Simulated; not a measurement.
# Charge state 0 of Ir_Al in Al2O3 (R-3c), part 2 of 2

One charge state (0) of a substitutional impurity in Al2O3 (R-3c), run in a cell of 80 host atoms with 1 Al taken out and 1 Ir put in.

Plane-wave PAW DFT, PBEsol; relaxation and single points of a defect supercell.

So far: Starting point; Geometry, PBEsol.

**3. Levels and charges at this geometry**

Level of this step: plane-wave PAW DFT, PBEsol; single point of a neutral defect supercell on the structure relaxed with PBEsol.

The relaxed structure is kept and the sampling changed to a 2×2×2 shifted mesh. This run also reports how far each state near the gap is spread.

The sampling is now a 2×2×2 shifted mesh.

q0.point/input.yaml

```yaml
crystal:
  checkpoint: "../q0.relax.run"
  host: checkpoint
basis:
  ecutwfc: 420
  xc_grid: 2
hamiltonian:
  xc: pbesol
kpoints:
  mp_grid: { grid: [2, 2, 2], shift: [0.5, 0.5, 0.5] }
scf:
  occupations: { method: fermi_dirac, width: 0.01 }
  max_iter: 60
output:
  forces: true
  eigenvalues: true
  charged_corrections:
    epsilon: [3.3, 3.3, 3.26]
    static_epsilon: [9.72, 9.72, 11.81]
    defect_position: [0.426048, 0.426048, 0.426048]
  eigenstates: { localisation: true }
  populations: true
  band_densities: [{ bands: [v1, v1] }, { bands: [c1, c1] }]
  write_density: true
  write_potential: true
  volumetric_format: npy
  elf: true
checkpoint:
  read: "../q0.relax.run"
  write: "../q0.point.run"
  compress: false
  write_wavefunctions: false
  write_every: 100000
```

Started as:

```console
dft run input.yaml --threads 2 --pin off --max-ram 3768MiB --backend cpu --events-out ev --progress --plain --runs-dir out
```

Numbers of over 12 decimals in the logs are rounded to 6 here.

Log:

```text
[...]
Warning: the atoms were moved onto the symmetric positions of the space group found under crystal.symmetry.tolerance 1.0e-5 (fractional; [...]
Warning: checkpoint.read: the run can stay near the saved state's solution: 78 site(s) moved relative to the saved geometry (max |Δs| = 5.753e-6 fractional); [...]
crystal.checkpoint: the structure is that of <dir>, a `relax` run, at its step 5: its result, under pbesol at a charge of 0 e; 80 atoms read, 0 with a starting moment; crystal.structure_sha256 for this input is
[...]
Crystal: 80 atoms, lattice volume = 684.980 Å³
Basis set: ecut = 420 eV, 13367 PW (Γ), exchange–correlation on 144×144×144 points (8 copies of the dense FFT grid, shifted against one another)
Bands: 279, of which v1, the nominal top of the filled ones, is band 199 counted from 1 (198 counted from 0)
Symmetry: 3 space group operations
[...]
k-points: 2 of 8 (time reversal used)
[...]
iter 1 solved again at ethr=3.68e-7 eV; its pass at ethr=3.10e-3 eV (dr2=1.47e-3 eV) is discarded
[...]
SCF iter   6: F=-55097.792763 eV  HF=-55097.792763 eV  |F-HF|=1.45e-9  |Δ(HF+E_count)|=   4.13e-9  Δρ=6.08e-7  dr2=2.65e-9  ethr=8.61e-12  ⟨swp⟩=15.0  Hψ=4230  notcnv=0
SCF 1 converged in 6 iterations: F = -55097.792763 eV  dr2 = 2.65e-9
[...]
SCF converged after 6 iterations
Free energy (F): -55097.792763 eV
[...]
Internal energy: -55097.792763 eV  (E = F + TS)
E sigma→0 (E₀):  -55097.792763 eV
Fermi energy:    11.695938 eV
[...]
--- Forces (eV/Å), atoms counted from 1 ---
  atom   1  Al     0.00000000     0.00000000     0.02425777
  atom   2  Ir    -0.00000000    -0.00000000    -0.06452098
  [... 15 atoms left out ...]
  atom  18  O      0.01508238    -0.00069905    -0.00379856
  [... 1 atom left out ...]
  atom  20  O     -0.02744199     0.00375766     0.02367726
  [... 4 atoms left out ...]
  atom  25  O     -0.00814659    -0.01271220    -0.00379856
  atom  26  O      0.01697523     0.02188663     0.02367726
  [... 6 atoms left out ...]
  atom  33  Al     0.00643158     0.00462366     0.00969418
  [... 13 atoms left out ...]
  atom  47  O     -0.00693580     0.01341125    -0.00379856
  [... 1 atom left out ...]
  atom  49  O      0.01046677    -0.02564429     0.02367726
  [... 13 atoms left out ...]
  atom  63  Al     0.00078841    -0.00788174     0.00969418
  [... 17 atoms left out ...]
  max |Σ_I F_I| component: 7.03e-6 eV/Å
--- Band table (eV) ---
[...]
--- Löwdin populations: 80 sites ---
  site symbol       q [e]
     0     Al      1.7589
     1     Ir     15.8612
  [... 15 atoms left out ...]
    17      O      6.7180
  [... 1 atom left out ...]
    19      O      6.7321
  [... 4 atoms left out ...]
    24      O      6.7180
    25      O      6.7321
  [... 6 atoms left out ...]
    32     Al      1.7541
  [... 13 atoms left out ...]
    46      O      6.7180
  [... 1 atom left out ...]
    48      O      6.7321
  [... 13 atoms left out ...]
    62     Al      1.7541
  [... 17 atoms left out ...]
  spilling = 0.007912 (of n_electrons = 398.000000)
--- Band densities, each state counted as filled ---
  window                                       electrons  max residual (eV)  cut levels
  bands: [v1, v1]                               2.000000             1.7e-9           0
  bands: [c1, c1]                               2.000000             2.3e-5           0
```

Elapsed: 74 s, on 2 threads of Arm Neoverse V2, shared host; peak memory 2.1 GiB.

In the SCF lines HF is the Harris–Foulkes energy and dr2 the Hartree energy of the density residual, in eV; the loop may stop once dr2 is under the threshold and the program's other checks hold. Hψ counts applications of the Hamiltonian.

Under PBEsol at a 2×2×2 shifted mesh the largest force component on this structure is 0.06 eV/Å.

States next to the filling edge at the first k-point, on the run's own zero (eigenstates.tsv). The participation number counts the atoms that a state is spread over, of 80; bands count from 0.

```
spin  band  energy (eV)  occupation  participation  largest share on  share
both   193        7.635        2.00           47.9               O35   0.03
both   194        7.811        2.00           47.8               O76   0.04
both   195        7.814        2.00           49.4               O37   0.03
both   196        9.868        2.00            2.4               Ir2   0.64
both   197        9.885        2.00            2.4               Ir2   0.64
both   198        9.981        2.00            2.5               Ir2   0.62
both   199       13.417        0.00            3.0               Ir2   0.56
both   200       13.425        0.00            3.0               Ir2   0.56
both   201       14.221        0.00           79.1               O18   0.02
both   202       15.700        0.00           77.6               O18   0.02
both   203       16.737        0.00           66.2               Al1   0.03
```

Under PBEsol at the first k-point of a 2×2×2 shifted mesh, the highest filled state is spread over 2 of 80 atoms, and the lowest empty one, 3.44 eV above it, is spread over 3 of 80 atoms.

Löwdin populations of the atoms near the centre, and their excess over far atoms of the same element, which can also hold differences between inequivalent host sites (the log counts sites from 0):

| atom | distance from the centre (Å) | electrons | excess |
| --- | --- | --- | --- |
| Ir2 | 0.08 | 15.861 | - |
| O26 | 1.98 | 6.732 | -0.048 |
| O20 | 1.99 | 6.732 | -0.048 |
| O49 | 1.99 | 6.732 | -0.048 |
| O25 | 2.08 | 6.718 | -0.062 |
| O47 | 2.08 | 6.718 | -0.062 |
| O18 | 2.09 | 6.718 | -0.062 |
| Al1 | 2.70 | 1.759 | 0.024 |

Smooth density of the highest filled band in the ac plane at fractional y = 0.426, through the centre, with atoms of Ir and O and Al within 0.45 Å of it.

Values in units of 1e-1 Å⁻³, 13 rows by 16 columns, each cell a mean:
```
0.0 0.0 0.0 0.0 0.0 0.0 0.0 0.0 0.0 0.0 0.0 0.0 0.0 0.0 0.0 0.0
0.0 0.0 0.0 0.0 0.0 0.0 0.0 0.0 0.0 0.0 0.0 0.0 0.0 0.0 0.0 0.0
0.0 0.0 0.0 0.0 0.0 0.0 0.0 0.0 0.0 0.0 0.0 0.0 0.0 0.0 0.0 0.0
0.0 0.0 0.1 0.2 0.1 0.1 0.0 0.0 0.0 0.0 0.0 0.0 0.0 0.0 0.0 0.0
0.0 0.0 0.0 0.2 0.5 0.1 0.0 0.0 0.0 0.0 0.0 0.0 0.0 0.0 0.0 0.0
0.0 0.0 0.0 0.0 0.1 0.1 0.2 0.2 0.0 0.0 0.0 0.0 0.0 0.0 0.0 0.0
0.0 0.0 0.0 0.0 0.1 1.4 2.3 5.0 0.6 0.0 0.0 0.0 0.0 0.0 0.0 0.0
0.0 0.0 0.0 0.1 0.1 1.9 6.7 5.5 1.3 0.1 0.0 0.0 0.0 0.0 0.0 0.0
0.0 0.0 0.0 0.0 0.1 0.3 2.5 1.3 1.2 0.1 0.0 0.0 0.0 0.0 0.0 0.0
0.0 0.0 0.0 0.0 0.0 0.0 0.0 0.1 0.1 0.1 0.0 0.0 0.0 0.0 0.0 0.0
0.0 0.0 0.0 0.0 0.0 0.0 0.0 0.2 0.1 0.2 0.0 0.0 0.0 0.0 0.0 0.0
0.0 0.0 0.0 0.0 0.0 0.0 0.0 0.0 0.0 0.1 0.1 0.0 0.0 0.0 0.0 0.0
0.0 0.0 0.0 0.0 0.0 0.0 0.0 0.0 0.0 0.0 0.0 0.0 0.0 0.0 0.0 0.0
```
Columns run along a (10.3 Å), rows up along c (10.3 Å). Atoms in or near the plane, at fractional coordinates: Ir at (0.42, 0.42), O at (0.03, 0.22), O at (0.28, 0.13), Al at (0.43, 0.93), O at (0.03, 0.72), O at (0.27, 0.64), Al at (0.93, 0.43), O at (0.53, 0.21), O at (0.78, 0.13), Al at (0.93, 0.93), O at (0.53, 0.72), O at (0.78, 0.63).

Smooth density of the lowest empty band in the ac plane at fractional y = 0.426, through the centre, with atoms of Ir and O and Al within 0.45 Å of it.

Ten steps, logarithmic in the rise over the least value, from '0' (0.00 Å⁻³) to '9' (0.58 Å⁻³), each cell a mean:
```
00000000000000000000000000000
00000000000000000000000000000
00000000000000000000000000000
00000100000000000000000000000
00001121000000000000000000000
00001222100000000000000000000
00000122100000000000000000000
00000001221000000000000000000
00000003563100000000000000000
00000001342000000000000000000
00000000035520000000000000000
00000000148973100000000000000
00000000257996410000000000000
00000001158998851000000000000
00000001116799752000000000000
00000000001479841000000000000
00000000000136752000000000000
00000000000012321000000000000
00000000000003553000000000000
00000000000000133100000000000
00000000000000121000000000000
00000000000000122100000000000
00000000000000011110000000000
00000000000000000000000000000
```
Columns run along a (10.3 Å), rows up along c (10.3 Å). Atoms in or near the plane, at fractional coordinates: Ir at (0.42, 0.42), O at (0.03, 0.22), O at (0.28, 0.13), Al at (0.43, 0.93), O at (0.03, 0.72), O at (0.27, 0.64), Al at (0.93, 0.43), O at (0.53, 0.21), O at (0.78, 0.13), Al at (0.93, 0.93), O at (0.53, 0.72), O at (0.78, 0.63).

Valence density in the ac plane at fractional y = 0.426, through the centre, with atoms of Ir and O and Al within 0.45 Å of it. It is the smooth field of the valence electrons, not physical close to the nuclei.

Values in e/Å³, 13 rows by 16 columns, each cell a mean:
```
0.2 0.1 0.1 0.4 0.5 0.2 0.1 0.1 0.2 0.1 0.1 0.4 0.5 0.2 0.1 0.1
0.2 0.2 0.1 0.3 0.6 0.4 0.2 0.1 0.2 0.2 0.1 0.3 0.7 0.4 0.2 0.1
0.4 0.1 0.1 0.2 0.3 0.2 0.3 0.7 0.4 0.1 0.1 0.2 0.2 0.2 0.3 0.7
2.8 0.6 0.2 0.9 1.6 0.5 0.3 1.7 2.8 0.6 0.2 0.6 1.1 0.4 0.3 1.7
1.5 0.9 0.2 0.6 3.2 1.9 0.3 0.3 1.5 0.9 0.2 0.6 3.3 2.3 0.3 0.3
0.1 0.2 0.1 0.1 0.5 1.0 0.4 0.1 0.1 0.2 0.1 0.1 0.6 1.3 0.5 0.1
0.1 0.1 0.1 0.3 0.4 2.5 4.3 1.7 0.2 0.1 0.1 0.3 0.2 0.2 0.2 0.1
0.2 0.2 0.2 0.5 0.6 1.6 7.3 7.2 1.3 0.2 0.1 0.5 0.7 0.3 0.1 0.1
0.2 0.1 0.1 0.2 0.4 0.4 1.3 2.9 1.5 0.2 0.1 0.2 0.4 0.3 0.3 0.3
1.3 0.2 0.1 0.3 0.4 0.2 0.3 1.1 1.0 0.2 0.1 0.3 0.4 0.2 0.4 1.4
2.9 1.0 0.2 0.8 2.7 1.1 0.2 1.2 3.2 1.1 0.2 0.8 2.7 1.2 0.2 1.0
0.4 0.5 0.2 0.3 1.9 2.3 0.4 0.1 0.6 0.7 0.2 0.3 1.9 2.4 0.5 0.1
0.1 0.1 0.1 0.2 0.2 0.5 0.3 0.1 0.1 0.1 0.1 0.2 0.2 0.5 0.3 0.1
```
Columns run along a (10.3 Å), rows up along c (10.3 Å). Atoms in or near the plane, at fractional coordinates: Ir at (0.42, 0.42), O at (0.03, 0.22), O at (0.28, 0.13), Al at (0.43, 0.93), O at (0.03, 0.72), O at (0.27, 0.64), Al at (0.93, 0.43), O at (0.53, 0.21), O at (0.78, 0.13), Al at (0.93, 0.93), O at (0.53, 0.72), O at (0.78, 0.63).

**4. A variation**

A result that moves with a numerical setting isn't converged in it, so settings are changed against the first run's last step.

q0.try1/input.yaml

```yaml
crystal:
  lattice:
    - [4.77386743, 2.75619364, 8.67653806]
    - [-4.77386743, 2.75619364, 8.67653806]
    - [0.0, -5.51238729, 8.67653806]
  atoms:
    - { symbol: Al, position: [0.32269227, 0.32130365, 0.32279398] }
    - { symbol: Ir, position: [0.42338689, 0.42200037, 0.42349789] }
[... 15 atom lines left out ...]
    - { symbol: O, position: [0.37606101, 0.20807197, 0.53304434] }
[... 1 atom line left out ...]
    - { symbol: O, position: [0.26741532, 0.47314675, 0.63936369] }
[... 4 atom lines left out ...]
    - { symbol: O, position: [0.20945518, 0.531552, 0.37617494] }
    - { symbol: O, position: [0.47453044, 0.63787118, 0.26752719] }
[... 2 atom lines left out ...]
    - { symbol: O, position: [0.12566432, 0.77694235, 0.47284071] }
[... 3 atom lines left out ...]
    - { symbol: Al, position: [0.0717453, 0.57478267, 0.57781206] }
[... 13 atom lines left out ...]
    - { symbol: O, position: [0.53292977, 0.37467658, 0.20956786] }
[... 1 atom line left out ...]
    - { symbol: O, position: [0.63925746, 0.2660321, 0.47464147] }
[... 3 atom lines left out ...]
    - { symbol: Al, position: [0.57769972, 0.07036983, 0.57627259] }
[... 9 atom lines left out ...]
    - { symbol: Al, position: [0.57616008, 0.57631577, 0.07186224] }
[... 16 atom lines left out ...]
    - { symbol: O, position: [0.78084426, 0.96849092, 0.62674527] }
  host:
    repeats: [2, 2, 2]
    atoms:
      - { symbol: Al, position: [0.64792089, 0.64792089, 0.64792089] }
      - { symbol: Al, position: [0.85207911, 0.85207911, 0.85207911] }
      # ... 8 more atoms of the perfect host
basis:
  ecutwfc: "25.7 Ry"
  xc_grid: 1
hamiltonian:
  xc: pbesol
kpoints:
  mp_grid: { grid: [1, 1, 1] }
scf:
  occupations: { method: fixed }
  max_iter: 60
output:
  forces: true
  eigenvalues: true
  charged_corrections:
    epsilon: [3.3, 3.3, 3.26]
    static_epsilon: [9.72, 9.72, 11.81]
    defect_position: [0.426048, 0.426048, 0.426048]
```

Log:

```text
[...]
Warning: basis.ecutwfc = 349.666313 eV is below the records' recommended 420 eV, and the density's cutoff is lower with it unless basis.ecutrho_ratio is high enough to keep the records' density cutoff: compare with a run at a higher cutoff
[...]
Crystal: 80 atoms, lattice volume = 684.980 Å³
Basis set: ecut = 349.666313 eV, 10221 PW (Γ)
Bands: 279, of which v1, the nominal top of the filled ones, is band 199 counted from 1 (198 counted from 0)
Symmetry: 3 space group operations
[...]
k-points: 1
[...]
SCF iter   1: F=—  HF=-55093.402603 eV  |F-HF|=—  |Δ(HF+E_count)|=         —  Δρ=2.00e-2  dr2=1.77e0  ethr=1.77e-3  ⟨swp⟩=5.0  Hψ=977  notcnv=0  defer=78
[...]
SCF iter   3: F=—  HF=-55092.879261 eV  |F-HF|=—  |Δ(HF+E_count)|=   9.71e-3  Δρ=1.58e-3  dr2=5.38e-3  ethr=7.05e-6  ⟨swp⟩=3.0  Hψ=407  notcnv=0  defer=30
automatic band count: iteration 3 solves 231 bands in place of 279: the levels show a gap, and the empty bands left out lie too high to hold charge; the band table lists the bands solved (type scf.n_extra_bands for more)
SCF iter   4: F=—  HF=-55092.883957 eV  |F-HF|=—  |Δ(HF+E_count)|=   4.70e-3  Δρ=6.86e-4  dr2=1.52e-3  ethr=1.35e-6  ⟨swp⟩=2.0  Hψ=344  notcnv=0  defer=30
[...]
SCF iter   9: F=-55092.884448 eV  HF=-55092.884448 eV  |F-HF|=6.84e-10  |Δ(HF+E_count)|=   1.00e-9  Δρ=1.07e-6  dr2=6.59e-9  ethr=2.51e-11  ⟨swp⟩=4.0  Hψ=717  notcnv=0
SCF 1 converged in 9 iterations: F = -55092.884448 eV  dr2 = 6.59e-9
[...]
SCF converged after 9 iterations
Free energy (F): -55092.884448 eV
[...]
Internal energy: -55092.884448 eV  (E = F + TS)
E sigma→0 (E₀):  -55092.884448 eV
Fermi energy:    9.952432 eV
[...]
--- Forces (eV/Å), atoms counted from 1 ---
  atom   1  Al    -0.00000000     0.00000000    -0.01160332
  atom   2  Ir     0.00000000     0.00000000    -0.00213698
  [... 15 atoms left out ...]
  atom  18  O     -0.00248656    -0.00740567    -0.01786990
  [... 1 atom left out ...]
  atom  20  O     -0.03326016    -0.01080681     0.01562200
  [... 4 atoms left out ...]
  atom  25  O     -0.00517022     0.00585626    -0.01786990
  atom  26  O      0.00727111     0.03420754     0.01562200
  [... 6 atoms left out ...]
  atom  33  Al     0.00019874     0.00004617    -0.00871279
  [... 13 atoms left out ...]
  atom  47  O      0.00765678     0.00154941    -0.01786990
  [... 1 atom left out ...]
  atom  49  O      0.02598905    -0.02340074     0.01562200
  [... 13 atoms left out ...]
  atom  63  Al    -0.00005939    -0.00019520    -0.00871279
  [... 17 atoms left out ...]
  max |Σ_I F_I| component: 1.57e-3 eV/Å
--- Band table (eV) ---
[...]
```

It took 9.7 s on 2 threads; peak memory 0.73 GiB; 19 s of CPU time.

The run converged with other settings, drawn as a test and not checked for convergence; the results below rest on the first set.

What was changed: basis.ecutwfc = "25.7 Ry" (was 420) and basis.xc_grid = 1 (was 2).

Its energy stands 4.492 eV above that of the sound run.

**5. Outcome**

| Item | Value |
| --- | --- |
| charge | 0 |
| total moment | none, the run has no spin polarisation |
| energy gained in the first finished relaxation of this state as set up | 3.20 eV, from the randomly displaced start |
| largest displacement from the ideal sites | 0.12 Å |
| neighbours of Ir2 | O 2.02, O 2.02, O 2.02, O 2.03, O 2.03, O 2.03 Å |
| move of Ir2 off its site | 0.08 Å |
| highest filled state at the first k-point | spread over 2 of 80 atoms |
| lowest empty state at the first k-point | 3.44 eV above it, spread over 3 of 80 atoms |

In words: At charge 0 the cell relaxes by 3.20 eV from its start (a figure that depends in part on that start) in its first finished relaxation; after the last one (PBEsol) atoms stand up to 0.12 Å from the ideal sites; at the first k-point the highest filled state is spread over 2 of 80 atoms and the lowest empty one lies 3.44 eV above it. place-levels (PBEsol) holds charge 0 at 0 μB, and puts (+1/0) at 1.55 eV above the valence top, with a gap of 6.02 eV. The energy fell by 3.197 eV from the randomly displaced start; against the sites as typed, O49 ends farthest off, by 0.12 Å, once the mean shift is taken out. What this leaves open: PBEsol makes the gap too small and tends to spread out bound carriers; spin–orbit coupling, which can matter with heavy atoms, is left out.

[Logs are printed without paths, hosts, clocks, repeated set-up lines and the standing remarks that a program may print on its own settings, such as how far it seeks lower states.]

[Hosts, paths, dates, database ids (printed as entryN), source tags and the programs' standing remarks are cut or masked in the printed files.]

[A defect's name tells the site on which it was built; relaxed atoms can leave that site.]

[For some hosts the program warned that the k-mesh of the response run may be too coarse for force constants and the static dielectric constant; such warnings are not shown here.]
